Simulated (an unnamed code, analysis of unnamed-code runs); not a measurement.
# MgF2 (P4_2/mnm), nudged elastic band: Mg_i by the interstitialcy path (q = +2), part 2 of 3

How high is the barrier when Mg changes place in MgF2 (P4_2/mnm)? The case: Mg_i by the interstitialcy path, charge +2, in a cell of 72 host atoms with 1 Mg put in.

unnamed code; plane-wave PAW DFT, PBEsol; nudged elastic band between two relaxed defect structures at fixed charge in a uniform background; PAW set soft_1.

So far: The starting structure; Relaxation of the start point, charge +2; Relaxation of the end point, charge +2.

### 4. Nudged elastic band, charge +2

5 movable images are laid between the ends on a pair-potential path, which keeps atoms from colliding in the first guess. Each image feels the true force across the path and a spring force along it. The highest image is set to climb to the top of the path.

This step: plane-wave PAW DFT, PBEsol; nudged elastic band between two relaxed defect structures at fixed charge in a uniform background; PAW set soft_1.

qp2.neb/input.yaml reads:

```yaml
crystal:
  lattice:
    - [9.27873723, 0.0, 0.0]
    - [0.0, 9.27873723, 0.0]
    - [0.0, 0.0, 9.19092355]
  atoms:
    - { symbol: Mg, position: [0.23987711, 0.20881993, 0.16665622] }
    - { symbol: Mg, position: [-0.00614709, -0.00047882, -0.00408829] }
    - { symbol: F, position: [0.33405131, 0.36233755, 0.02247374] }
    - { symbol: F, position: [0.40277079, 0.08620007, 0.16664546] }
    - { symbol: F, position: [0.15195821, 0.1453053, -0.00885058] }
    - { symbol: F, position: [0.08276965, 0.38576544, 0.16668525] }
    - { symbol: Mg, position: [0.24793184, 0.25118907, 0.50271575] }
    - { symbol: Mg, position: [-0.006139, -0.0004859, 0.33739287] }
    - { symbol: F, position: [0.33407965, 0.36232213, 0.3108919] }
    - { symbol: F, position: [0.40516089, 0.10695165, 0.49641199] }
    - { symbol: F, position: [0.15196781, 0.14529602, 0.3421641] }
    - { symbol: F, position: [0.09677038, 0.40347703, 0.4932299] }
    - { symbol: Mg, position: [0.24792758, 0.25119109, 0.83060531] }
    - { symbol: Mg, position: [0.00414313, -0.0046958, 0.66665334] }
    - { symbol: F, position: [0.34194411, 0.35402634, 0.66666369] }
    - { symbol: F, position: [0.40515975, 0.10695419, 0.83690769] }
    - { symbol: F, position: [0.15387661, 0.14895637, 0.66665894] }
    - { symbol: F, position: [0.09678445, 0.40348669, 0.84008017] }
    - { symbol: Mg, position: [0.26154387, 0.78925297, 0.16664948] }
    - { symbol: Mg, position: [-0.01953091, 0.5001599, -0.00640259] }
    - { symbol: F, position: [0.34954174, 0.85285888, -0.00879998] }
    - { symbol: F, position: [0.41874684, 0.61235661, 0.16667622] }
    - { symbol: F, position: [0.16747438, 0.63576949, 0.0224969] }
    - { symbol: F, position: [0.09877681, 0.91205181, 0.16664598] }
    - { symbol: Mg, position: [0.25363529, 0.74701196, 0.5026999] }
    - { symbol: Mg, position: [-0.01956796, 0.50016642, 0.33973426] }
    - { symbol: F, position: [0.34954208, 0.85286968, 0.34209426] }
    - { symbol: F, position: [0.40476244, 0.59470427, 0.49320632] }
    - { symbol: F, position: [0.16746274, 0.63579329, 0.31087741] }
    - { symbol: F, position: [0.09637484, 0.8912152, 0.49641131] }
    - { symbol: Mg, position: [0.25363483, 0.747015, 0.83058889] }
    - { symbol: Mg, position: [0.00183145, 0.49866986, 0.66665829] }
    - { symbol: F, position: [0.34771317, 0.84921841, 0.66664685] }
    - { symbol: F, position: [0.4047465, 0.59470929, 0.84009982] }
    - { symbol: F, position: [0.15963867, 0.6441632, 0.6666445] }
    - { symbol: F, position: [0.09637485, 0.89121031, 0.83690044] }
    - { symbol: Mg, position: [0.74946183, 0.24526817, 0.16665464] }
    - { symbol: Mg, position: [0.50766266, -0.00132479, -0.0040713] }
    - { symbol: F, position: [0.83836365, 0.34968357, -0.00145618] }
    - { symbol: F, position: [0.90695529, 0.10279548, 0.16665983] }
    - { symbol: F, position: [0.65473172, 0.14836044, 0.00065074] }
    - { symbol: F, position: [0.59588316, 0.39824004, 0.16664917] }
    - { symbol: Mg, position: [0.75057796, 0.24434977, 0.50328581] }
    - { symbol: Mg, position: [0.50765548, -0.00131725, 0.33737903] }
    - { symbol: F, position: [0.83832271, 0.34969819, 0.33478044] }
    - { symbol: F, position: [0.9045478, 0.09786387, 0.50284098] }
    - { symbol: F, position: [0.65471382, 0.14837263, 0.33264909] }
    - { symbol: F, position: [0.59525581, 0.39293069, 0.50392906] }
    - { symbol: Mg, position: [0.75058664, 0.24436715, 0.83003283] }
    - { symbol: Mg, position: [0.49741757, 0.00289953, 0.66665686] }
    - { symbol: F, position: [0.84942152, 0.34896604, 0.66665624] }
    - { symbol: F, position: [0.90455663, 0.09787392, 0.83046094] }
    - { symbol: F, position: [0.65301223, 0.14747899, 0.66666479] }
    - { symbol: F, position: [0.59525671, 0.39294709, 0.82940972] }
    - { symbol: Mg, position: [0.75206228, 0.75293074, 0.1666593] }
    - { symbol: Mg, position: [0.52108252, 0.49803951, -0.00640156] }
    - { symbol: F, position: [0.84680706, 0.84984477, 0.00066467] }
    - { symbol: F, position: [0.90567392, 0.5999727, 0.16665651] }
    - { symbol: F, position: [0.66317305, 0.6485296, -0.0014549] }
    - { symbol: F, position: [0.59462115, 0.89545209, 0.16665763] }
    - { symbol: Mg, position: [0.7509596, 0.75386501, 0.50328769] }
    - { symbol: Mg, position: [0.52111872, 0.49801979, 0.33972876] }
    - { symbol: F, position: [0.84681745, 0.84983536, 0.33265359] }
    - { symbol: F, position: [0.90629035, 0.60528951, 0.50391807] }
    - { symbol: F, position: [0.66319422, 0.64851842, 0.33477856] }
    - { symbol: F, position: [0.59698671, 0.90034604, 0.50282442] }
    - { symbol: Mg, position: [0.7509589, 0.75385338, 0.83003808] }
    - { symbol: Mg, position: [0.49970809, 0.49955969, 0.66665913] }
    - { symbol: F, position: [0.84851673, 0.85074942, 0.66666802] }
    - { symbol: F, position: [0.90630343, 0.60528546, 0.82941941] }
    - { symbol: F, position: [0.65209997, 0.64927538, 0.66665628] }
    - { symbol: F, position: [0.59697468, 0.90032857, 0.83048051] }
    - { symbol: Mg, position: [0.25078037, 0.49903133, 0.16671263] }
total_charge: 2
basis:
  ecutwfc: 420
  xc_grid: 2
hamiltonian:
  xc: pbesol
  pseudopotentials: { kind: paw, paw: { folder: soft_1 }, xc_functional: pbe }
kpoints:
  mp_grid: { grid: [1, 1, 1], shift: [0.25, 0.25, 0.25] }
scf:
  occupations: { method: fixed }
  max_iter: 120
output:
  forces: true
neb:
  images: 5
  f_tol: 0.04
  climbing: true
  initial_path: idpp
  max_iterations: 45
  order_check: false
  final_atoms:
    - { symbol: Mg, position: [0.25321797, -0.00171986, 0.1666255] }
    - { symbol: Mg, position: [-0.01705638, -0.00093643, -0.00631964] }
    - { symbol: F, position: [0.3518979, 0.35204137, -0.00868993] }
    - { symbol: F, position: [0.42122133, 0.11152062, 0.16668806] }
    - { symbol: F, position: [0.16994713, 0.1348639, 0.02233417] }
    - { symbol: F, position: [0.10071985, 0.4103757, 0.16673284] }
[... 2 atom lines left out ...]
    - { symbol: F, position: [0.35188031, 0.35205699, 0.34211587] }
[... 1 atom line left out ...]
    - { symbol: F, position: [0.16998873, 0.13481964, 0.31104404] }
[... 10 atom lines left out ...]
    - { symbol: F, position: [0.40567885, 0.58538305, 0.1667364] }
[... 6 atom lines left out ...]
    - { symbol: F, position: [0.15484939, 0.64398627, 0.3419285] }
[... 12 atom lines left out ...]
    - { symbol: F, position: [0.59696455, 0.39404477, 0.16672279] }
[... 19 atom lines left out ...]
    - { symbol: Mg, position: [0.51027268, 0.49751772, 0.33744794] }
[... 10 atom lines left out ...]
    - { symbol: Mg, position: [0.26398687, 0.28831904, 0.16670833] }
```

Run with:

```bash
dft run input.yaml --threads 4 --pin off --max-ram 8478MiB --backend cpu --events-out ev --progress --plain --runs-dir out
```

Numbers of over 12 decimals in the logs are rounded to 6 here.

The program printed:

```text
[...]
Warning: neb: disabling space-group detection — the band's intermediate images generally break the endpoint symmetry, so the full k-mesh is solved, and no spatial operation symmetrises the density, except that a semilocal band can use its path's symmetry [...]
[...]
parallel-image band execution: 3 concurrent image workers
NEB image 0
Crystal: 73 atoms, lattice volume = 791.292 Å³
Basis set: ecut = 420 eV, 15483 PW (Γ), exchange–correlation on 128×128×128 points (8 copies of the dense FFT grid, shifted against one another)
Bands: 365, of which v1, the nominal top of the filled ones, is band 292 counted from 1 (291 counted from 0)
Symmetry: 1 space group operations
k-points: 1
[...]
SCF iter   1: F=—  HF=-86384.727717 eV  |F-HF|=—  |Δ(HF+E_count)|=         —  Δρ=1.20e-1  dr2=7.75e1  ethr=3.10e-3  ⟨swp⟩=5.0  Hψ=1081  notcnv=0  defer=70
[...]
SCF iter  11: F=-86356.751030 eV  HF=-86356.751030 eV  |F-HF|=2.56e-8  |Δ(HF+E_count)|=   6.63e-8  Δρ=2.49e-6  dr2=3.09e-8  ethr=1.71e-11  ⟨swp⟩=2.0  Hψ=1138  notcnv=0
SCF 1 converged in 11 iterations: F = -86356.751030 eV  dr2 = 3.09e-8
[...]
NSCF: frozen V_eff on 1 k-points
NEB image 6
SCF iter   1: F=—  HF=-86384.737118 eV  |F-HF|=—  |Δ(HF+E_count)|=         —  Δρ=1.20e-1  dr2=7.77e1  ethr=3.10e-3  ⟨swp⟩=5.0  Hψ=1228  notcnv=0  defer=70
[...]
SCF iter  11: F=-86356.750914 eV  HF=-86356.750914 eV  |F-HF|=1.04e-8  |Δ(HF+E_count)|=   1.69e-7  Δρ=1.14e-6  dr2=9.04e-9  ethr=1.71e-11  ⟨swp⟩=3.0  Hψ=950  notcnv=0
SCF 2 converged in 11 iterations: F = -86356.750914 eV  dr2 = 9.04e-9
[...]
NEB end point (image 0): max|allowed force component| = 2.016e-3 eV/Å (the criterion of neb.relax_end_points is 1.000e-2)
NEB end point (image 6): max|allowed force component| = 7.264e-3 eV/Å (the criterion of neb.relax_end_points is 1.000e-2)
NEB image 1
[...]
SCF iter   1: F=—  HF=-86384.076000 eV  |F-HF|=—  |Δ(HF+E_count)|=         —  Δρ=1.20e-1  dr2=7.76e1  ethr=3.10e-3  ⟨swp⟩=5.0  Hψ=1083  notcnv=0  defer=71
[...]
SCF iter  11: F=-86356.089152 eV  HF=-86356.089152 eV  |F-HF|=5.98e-9  |Δ(HF+E_count)|=   2.69e-7  Δρ=1.62e-6  dr2=1.45e-8  ethr=1.71e-11  ⟨swp⟩=3.0  Hψ=953  notcnv=0
SCF 3 converged in 11 iterations: F = -86356.089152 eV  dr2 = 1.45e-8
NEB image 2
[...]
SCF iter   1: F=—  HF=-86382.905273 eV  |F-HF|=—  |Δ(HF+E_count)|=         —  Δρ=1.20e-1  dr2=7.72e1  ethr=3.10e-3  ⟨swp⟩=4.0  Hψ=1083  notcnv=0  defer=71
[...]
SCF iter  11: F=-86354.994593 eV  HF=-86354.994593 eV  |F-HF|=5.94e-8  |Δ(HF+E_count)|=   1.85e-7  Δρ=2.61e-6  dr2=3.47e-8  ethr=1.71e-11  ⟨swp⟩=3.0  Hψ=1148  notcnv=0
SCF 4 converged in 11 iterations: F = -86354.994593 eV  dr2 = 3.47e-8
NEB image 3
SCF iter   1: F=—  HF=-86382.296303 eV  |F-HF|=—  |Δ(HF+E_count)|=         —  Δρ=1.20e-1  dr2=7.71e1  ethr=3.10e-3  ⟨swp⟩=5.0  Hψ=1084  notcnv=0  defer=71
[...]
SCF iter  11: F=-86354.420123 eV  HF=-86354.420123 eV  |F-HF|=5.59e-8  |Δ(HF+E_count)|=   1.71e-7  Δρ=2.39e-6  dr2=3.66e-8  ethr=1.71e-11  ⟨swp⟩=2.0  Hψ=1151  notcnv=0
SCF 5 converged in 11 iterations: F = -86354.420123 eV  dr2 = 3.66e-8
NEB image 4
SCF iter   1: F=—  HF=-86382.836584 eV  |F-HF|=—  |Δ(HF+E_count)|=         —  Δρ=1.20e-1  dr2=7.73e1  ethr=3.10e-3  ⟨swp⟩=4.0  Hψ=1083  notcnv=0  defer=71
[...]
SCF iter  11: F=-86354.915299 eV  HF=-86354.915299 eV  |F-HF|=2.42e-9  |Δ(HF+E_count)|=   2.54e-7  Δρ=1.89e-6  dr2=1.82e-8  ethr=1.71e-11  ⟨swp⟩=3.0  Hψ=953  notcnv=0
SCF 6 converged in 11 iterations: F = -86354.915299 eV  dr2 = 1.82e-8
NEB image 5
[...]
SCF iter   1: F=—  HF=-86384.047194 eV  |F-HF|=—  |Δ(HF+E_count)|=         —  Δρ=1.20e-1  dr2=7.76e1  ethr=3.10e-3  ⟨swp⟩=5.0  Hψ=1080  notcnv=0  defer=71
[...]
SCF iter  11: F=-86356.051720 eV  HF=-86356.051720 eV  |F-HF|=6.23e-9  |Δ(HF+E_count)|=   2.61e-7  Δρ=1.63e-6  dr2=1.47e-8  ethr=1.71e-11  ⟨swp⟩=3.0  Hψ=953  notcnv=0
SCF 7 converged in 11 iterations: F = -86356.051720 eV  dr2 = 1.47e-8
NEB iter   1: max|band force component| = 3.651e0 eV/Å  barrier→ = 2.3309 eV  barrier← = 2.3308 eV  Δτ_max = 0.1608 Å  (77 SCF iters)
NEB image 1
[...]
SCF iter   7: F=-86356.299569 eV  HF=-86356.299569 eV  |F-HF|=3.19e-9  |Δ(HF+E_count)|=   9.31e-8  Δρ=3.03e-6  dr2=5.37e-8  ethr=1.71e-11  ⟨swp⟩=2.0  Hψ=1149  notcnv=0
SCF 8 converged in 7 iterations: F = -86356.299569 eV  dr2 = 5.37e-8
NEB image 2
[...]
SCF iter   8: F=-86355.673269 eV  HF=-86355.673269 eV  |F-HF|=1.48e-8  |Δ(HF+E_count)|=   2.47e-8  Δρ=1.55e-6  dr2=1.96e-8  ethr=1.71e-11  ⟨swp⟩=2.0  Hψ=1223  notcnv=0
SCF 9 converged in 8 iterations: F = -86355.673269 eV  dr2 = 1.96e-8
NEB image 3
[...]
SCF iter   8: F=-86355.443346 eV  HF=-86355.443346 eV  |F-HF|=2.50e-8  |Δ(HF+E_count)|=   6.47e-8  Δρ=2.30e-6  dr2=3.49e-8  ethr=1.71e-11  ⟨swp⟩=2.0  Hψ=1224  notcnv=0
SCF 10 converged in 8 iterations: F = -86355.443346 eV  dr2 = 3.49e-8
NEB image 4
[...]
SCF iter   8: F=-86355.621681 eV  HF=-86355.621681 eV  |F-HF|=1.46e-8  |Δ(HF+E_count)|=   6.16e-8  Δρ=1.56e-6  dr2=2.08e-8  ethr=1.71e-11  ⟨swp⟩=4.0  Hψ=1191  notcnv=0
SCF 11 converged in 8 iterations: F = -86355.621681 eV  dr2 = 2.08e-8
NEB image 5
[...]
SCF iter   7: F=-86356.279773 eV  HF=-86356.279773 eV  |F-HF|=4.57e-9  |Δ(HF+E_count)|=   8.84e-8  Δρ=3.03e-6  dr2=5.45e-8  ethr=1.71e-11  ⟨swp⟩=3.0  Hψ=1183  notcnv=0
SCF 12 converged in 7 iterations: F = -86356.279773 eV  dr2 = 5.45e-8
NEB iter   2: max|band force component| = 2.362e0 eV/Å  barrier→ = 1.3077 eV  barrier← = 1.3076 eV  Δτ_max = 0.1968 Å  (38 SCF iters)
NEB image 1
[...]
SCF iter   8: F=-86356.455297 eV  HF=-86356.455297 eV  |F-HF|=5.82e-9  |Δ(HF+E_count)|=   1.48e-7  Δρ=1.36e-6  dr2=1.42e-8  ethr=1.71e-11  ⟨swp⟩=4.0  Hψ=1096  notcnv=0
SCF 13 converged in 8 iterations: F = -86356.455297 eV  dr2 = 1.42e-8
NEB image 2
[...]
SCF iter   8: F=-86356.106771 eV  HF=-86356.106771 eV  |F-HF|=4.15e-8  |Δ(HF+E_count)|=   5.08e-7  Δρ=2.54e-6  dr2=5.56e-8  ethr=1.71e-11  ⟨swp⟩=4.0  Hψ=1220  notcnv=0
SCF 14 converged in 8 iterations: F = -86356.106771 eV  dr2 = 5.56e-8
NEB image 3
[...]
SCF iter   8: F=-86355.916121 eV  HF=-86355.916121 eV  |F-HF|=4.60e-8  |Δ(HF+E_count)|=   2.83e-7  Δρ=3.05e-6  dr2=7.35e-8  ethr=1.71e-11  ⟨swp⟩=3.0  Hψ=1302  notcnv=0
[...]
NEB iter   8: max|band force component| = 8.947e-2 eV/Å  barrier→ = 0.5260 eV  barrier← = 0.5259 eV  CI = image 3  Δτ_max = 0.0113 Å  (35 SCF iters)
[...]
NEB iter   9: max|band force component| = 3.641e-2 eV/Å  barrier→ = 0.5240 eV  barrier← = 0.5239 eV  CI = image 3  Δτ_max = 0.0063 Å  (27 SCF iters)
NEB image 3
[...]
SCF iter   5: F=-86356.228042 eV  HF=-86356.228042 eV  |F-HF|=7.16e-9  |Δ(HF+E_count)|=   2.26e-7  Δρ=4.26e-6  dr2=9.89e-8  ethr=1.71e-11  ⟨swp⟩=3.0  Hψ=1421  notcnv=0
SCF 48 converged in 5 iterations: F = -86356.228042 eV  dr2 = 9.89e-8
NEB image 1
[...]
NEB image 2
[...]
NEB image 4
[...]
NEB image 5
[...]
NEB image 3
[...]
the band table was solved once a step of the walk had ended and its energy, with any forces and stress, was formed, with the checks that follow a solve (1510 applications of the Hamiltonian). They found nothing against the state; [...]
NEB iter  10: max|band force component| = 2.806e-2 eV/Å  barrier→ = 0.5230 eV  barrier← = 0.5229 eV  CI = image 3  Δτ_max = 0.0000 Å  (5 SCF iters)
SCF converged after 5 iterations
Free energy (F): -86356.228042 eV
[...]
Internal energy: -86356.228042 eV  (E = F + TS)
E sigma→0 (E₀):  -86356.228042 eV
Fermi energy:    2.445546 eV
[...]
--- Forces (eV/Å), atoms counted from 1 ---
  atom   1  Mg     0.00667615     0.01349891     0.00632021
  atom   2  Mg     0.00742388    -0.00797224    -0.00067794
  atom   3  F      0.00567258    -0.00066197     0.00352204
  atom   4  F     -0.00242141    -0.00875043    -0.00429285
  atom   5  F     -0.00002612     0.00292679     0.00002778
  atom   6  F      0.00288208     0.00988877     0.00471523
  [... 2 atoms left out ...]
  atom   9  F     -0.00166822     0.00412706    -0.00985033
  [... 1 atom left out ...]
  atom  11  F     -0.00644948     0.00214661     0.00194666
  [... 10 atoms left out ...]
  atom  22  F     -0.00546212     0.00134815     0.00289866
  [... 19 atoms left out ...]
  atom  42  F      0.00322136    -0.00107483     0.00074067
  [... 30 atoms left out ...]
  atom  73  Mg    -0.00201441    -0.01480971    -0.00247802
  max |Σ_I F_I| component: 9.77e-5 eV/Å
--- Band table (eV) ---
[...]
this run last wrote the band of iteration 10 to <dir>; this run last wrote the band within `neb.f_tol` of iteration 9 to <dir>
--- NEB band (7 images, 10 band iterations, 362 SCF iterations) ---
  forward barrier  = 0.522987 eV
  backward barrier = 0.522872 eV
  climbing image's point = of an order that was not read
  energies are F+E_penalty+E_count in eV, relative to image 0
  image     s (Å)  Δ vs image 0  max|band force component| (eV/Å)
      0    0.0000      0.000000                                 —
      1    0.6605      0.247686                          1.141e-2
      2    1.3211      0.449029                          2.806e-2
  *   3    1.9826      0.522987                          1.597e-2
      4    2.6496      0.450596                          2.571e-2
      5    3.3124      0.249796                          1.889e-2
      6    3.9753      0.000116                                 —
  climbing-image geometry (image 3):
  cell:  # Å, volume = 791.2922 Å³
    - [9.27873723, 0.0, 0.0]
    - [0.0, 9.27873723, 0.0]
    - [0.0, 0.0, 9.19092355]
  atoms:
    - { symbol: Mg, position: [0.240304, 0.058639, 0.165609] }
    - { symbol: Mg, position: [-0.017501, 0.001638, -0.009553] }
    - { symbol: F, position: [0.348413, 0.361969, -0.002641] }
    - { symbol: F, position: [0.433155, 0.105156, 0.166938] }
    - { symbol: F, position: [0.154337, 0.135643, -0.003886] }
    - { symbol: F, position: [0.070911, 0.391777, 0.166404] }
    - { symbol: Mg, position: [0.252047, 0.248333, 0.499102] }
    - { symbol: Mg, position: [-0.016750, 0.001413, 0.342541] }
    - { symbol: F, position: [0.349624, 0.361473, 0.337178] }
    - { symbol: F, position: [0.408905, 0.101008, 0.494142] }
    - { symbol: F, position: [0.155434, 0.135307, 0.336204] }
    - { symbol: F, position: [0.095061, 0.395699, 0.493681] }
    - { symbol: Mg, position: [0.252038, 0.248826, 0.834347] }
    - { symbol: Mg, position: [0.006837, -0.004962, 0.666582] }
    - { symbol: F, position: [0.342678, 0.353737, 0.666691] }
    - { symbol: F, position: [0.408984, 0.101430, 0.839807] }
    - { symbol: F, position: [0.161416, 0.143363, 0.666750] }
    - { symbol: F, position: [0.095166, 0.396105, 0.839191] }
    - { symbol: Mg, position: [0.252096, 0.748717, 0.166719] }
    - { symbol: Mg, position: [-0.014568, 0.499380, -0.004578] }
    - { symbol: F, position: [0.334178, 0.871137, 0.014072] }
    - { symbol: F, position: [0.407202, 0.593996, 0.166630] }
    - { symbol: F, position: [0.169484, 0.627505, 0.013288] }
    - { symbol: F, position: [0.097142, 0.903460, 0.166705] }
    - { symbol: Mg, position: [0.252529, 0.748750, 0.500827] }
    - { symbol: Mg, position: [-0.014881, 0.499225, 0.337641] }
    - { symbol: F, position: [0.334610, 0.869638, 0.320245] }
    - { symbol: F, position: [0.411486, 0.607074, 0.493956] }
    - { symbol: F, position: [0.170055, 0.625723, 0.319017] }
    - { symbol: F, position: [0.092866, 0.889794, 0.493903] }
    - { symbol: Mg, position: [0.251625, 0.748398, 0.832637] }
    - { symbol: Mg, position: [0.005933, 0.496180, 0.666498] }
    - { symbol: F, position: [0.341661, 0.853723, 0.667027] }
    - { symbol: F, position: [0.411213, 0.607263, 0.839383] }
    - { symbol: F, position: [0.162447, 0.643418, 0.666354] }
    - { symbol: F, position: [0.092585, 0.890018, 0.839362] }
    - { symbol: Mg, position: [0.752009, 0.248516, 0.166661] }
    - { symbol: Mg, position: [0.518980, -0.002269, -0.004253] }
    - { symbol: F, position: [0.836580, 0.353624, -0.002263] }
    - { symbol: F, position: [0.908387, 0.100540, 0.166683] }
    - { symbol: F, position: [0.667660, 0.143451, -0.002241] }
    - { symbol: F, position: [0.595638, 0.396493, 0.166649] }
    - { symbol: Mg, position: [0.752108, 0.248335, 0.505306] }
    - { symbol: Mg, position: [0.518665, -0.002357, 0.337980] }
    - { symbol: F, position: [0.836374, 0.353597, 0.335565] }
    - { symbol: F, position: [0.907125, 0.102406, 0.507640] }
    - { symbol: F, position: [0.667415, 0.143468, 0.335643] }
    - { symbol: F, position: [0.597401, 0.394665, 0.508151] }
    - { symbol: Mg, position: [0.751956, 0.248762, 0.828066] }
    - { symbol: Mg, position: [0.498115, 0.001014, 0.666925] }
    - { symbol: F, position: [0.849532, 0.351764, 0.666601] }
    - { symbol: F, position: [0.906614, 0.102395, 0.825200] }
    - { symbol: F, position: [0.654490, 0.145382, 0.666736] }
    - { symbol: F, position: [0.596858, 0.394628, 0.825751] }
    - { symbol: Mg, position: [0.752049, 0.748514, 0.166682] }
    - { symbol: Mg, position: [0.520743, 0.495678, -0.009165] }
    - { symbol: F, position: [0.841217, 0.850914, -0.000439] }
    - { symbol: F, position: [0.909057, 0.607342, 0.166578] }
    - { symbol: F, position: [0.662598, 0.646112, -0.000412] }
    - { symbol: F, position: [0.595016, 0.889692, 0.166848] }
    - { symbol: Mg, position: [0.752095, 0.748595, 0.504166] }
    - { symbol: Mg, position: [0.521593, 0.495424, 0.342863] }
    - { symbol: F, position: [0.841424, 0.850977, 0.333787] }
    - { symbol: F, position: [0.910734, 0.605114, 0.503021] }
    - { symbol: F, position: [0.662902, 0.646146, 0.333831] }
    - { symbol: F, position: [0.593502, 0.892041, 0.503406] }
    - { symbol: Mg, position: [0.751988, 0.748488, 0.829211] }
    - { symbol: Mg, position: [0.497248, 0.502071, 0.666784] }
    - { symbol: F, position: [0.847981, 0.851471, 0.666689] }
    - { symbol: F, position: [0.910551, 0.605054, 0.830027] }
    - { symbol: F, position: [0.656164, 0.645569, 0.666684] }
    - { symbol: F, position: [0.593448, 0.892032, 0.830283] }
    - { symbol: Mg, position: [0.263575, 0.439240, 0.167866] }
```

Wall time 18 min (4 threads of Arm Neoverse V1, shared host); peak memory 4.4 GiB.

The column dr2 measures how far the density is from self-consistency, as an energy; F and HF (Harris–Foulkes) agree once it is small.

The path, image by image:

```csv
image,path (Å),energy (eV),"Mg73: x, y, z (Å)"
0,0.000,0.0000,"2.327, 4.630, 1.532"
1,0.661,0.2477,"2.361, 4.444, 1.538"
2,1.321,0.4490,"2.390, 4.279, 1.540"
3,1.983,0.5230,"2.446, 4.076, 1.543"
4,2.650,0.4506,"2.581, 3.666, 1.539"
5,3.312,0.2498,"2.613, 3.129, 1.539"
6,3.975,0.0001,"2.449, 2.675, 1.532"
```

Numbers from this step:

| Item | Value |
| --- | --- |
| free energy | -86356.2280 eV |
| barrier forward | 0.5230 eV |
| barrier backward | 0.5229 eV |
| end less start | 1.16e-4 eV |
| hop length | 1.959 Å |

[end of part 2 of 3]

[Logs are printed without paths, hosts, clocks, repeated set-up lines and the standing remarks that a program may print on its own settings, such as how far it seeks lower states.]

[Hosts, paths, dates, database ids (printed as entryN), source tags and the programs' standing remarks are cut or masked in the printed files.]
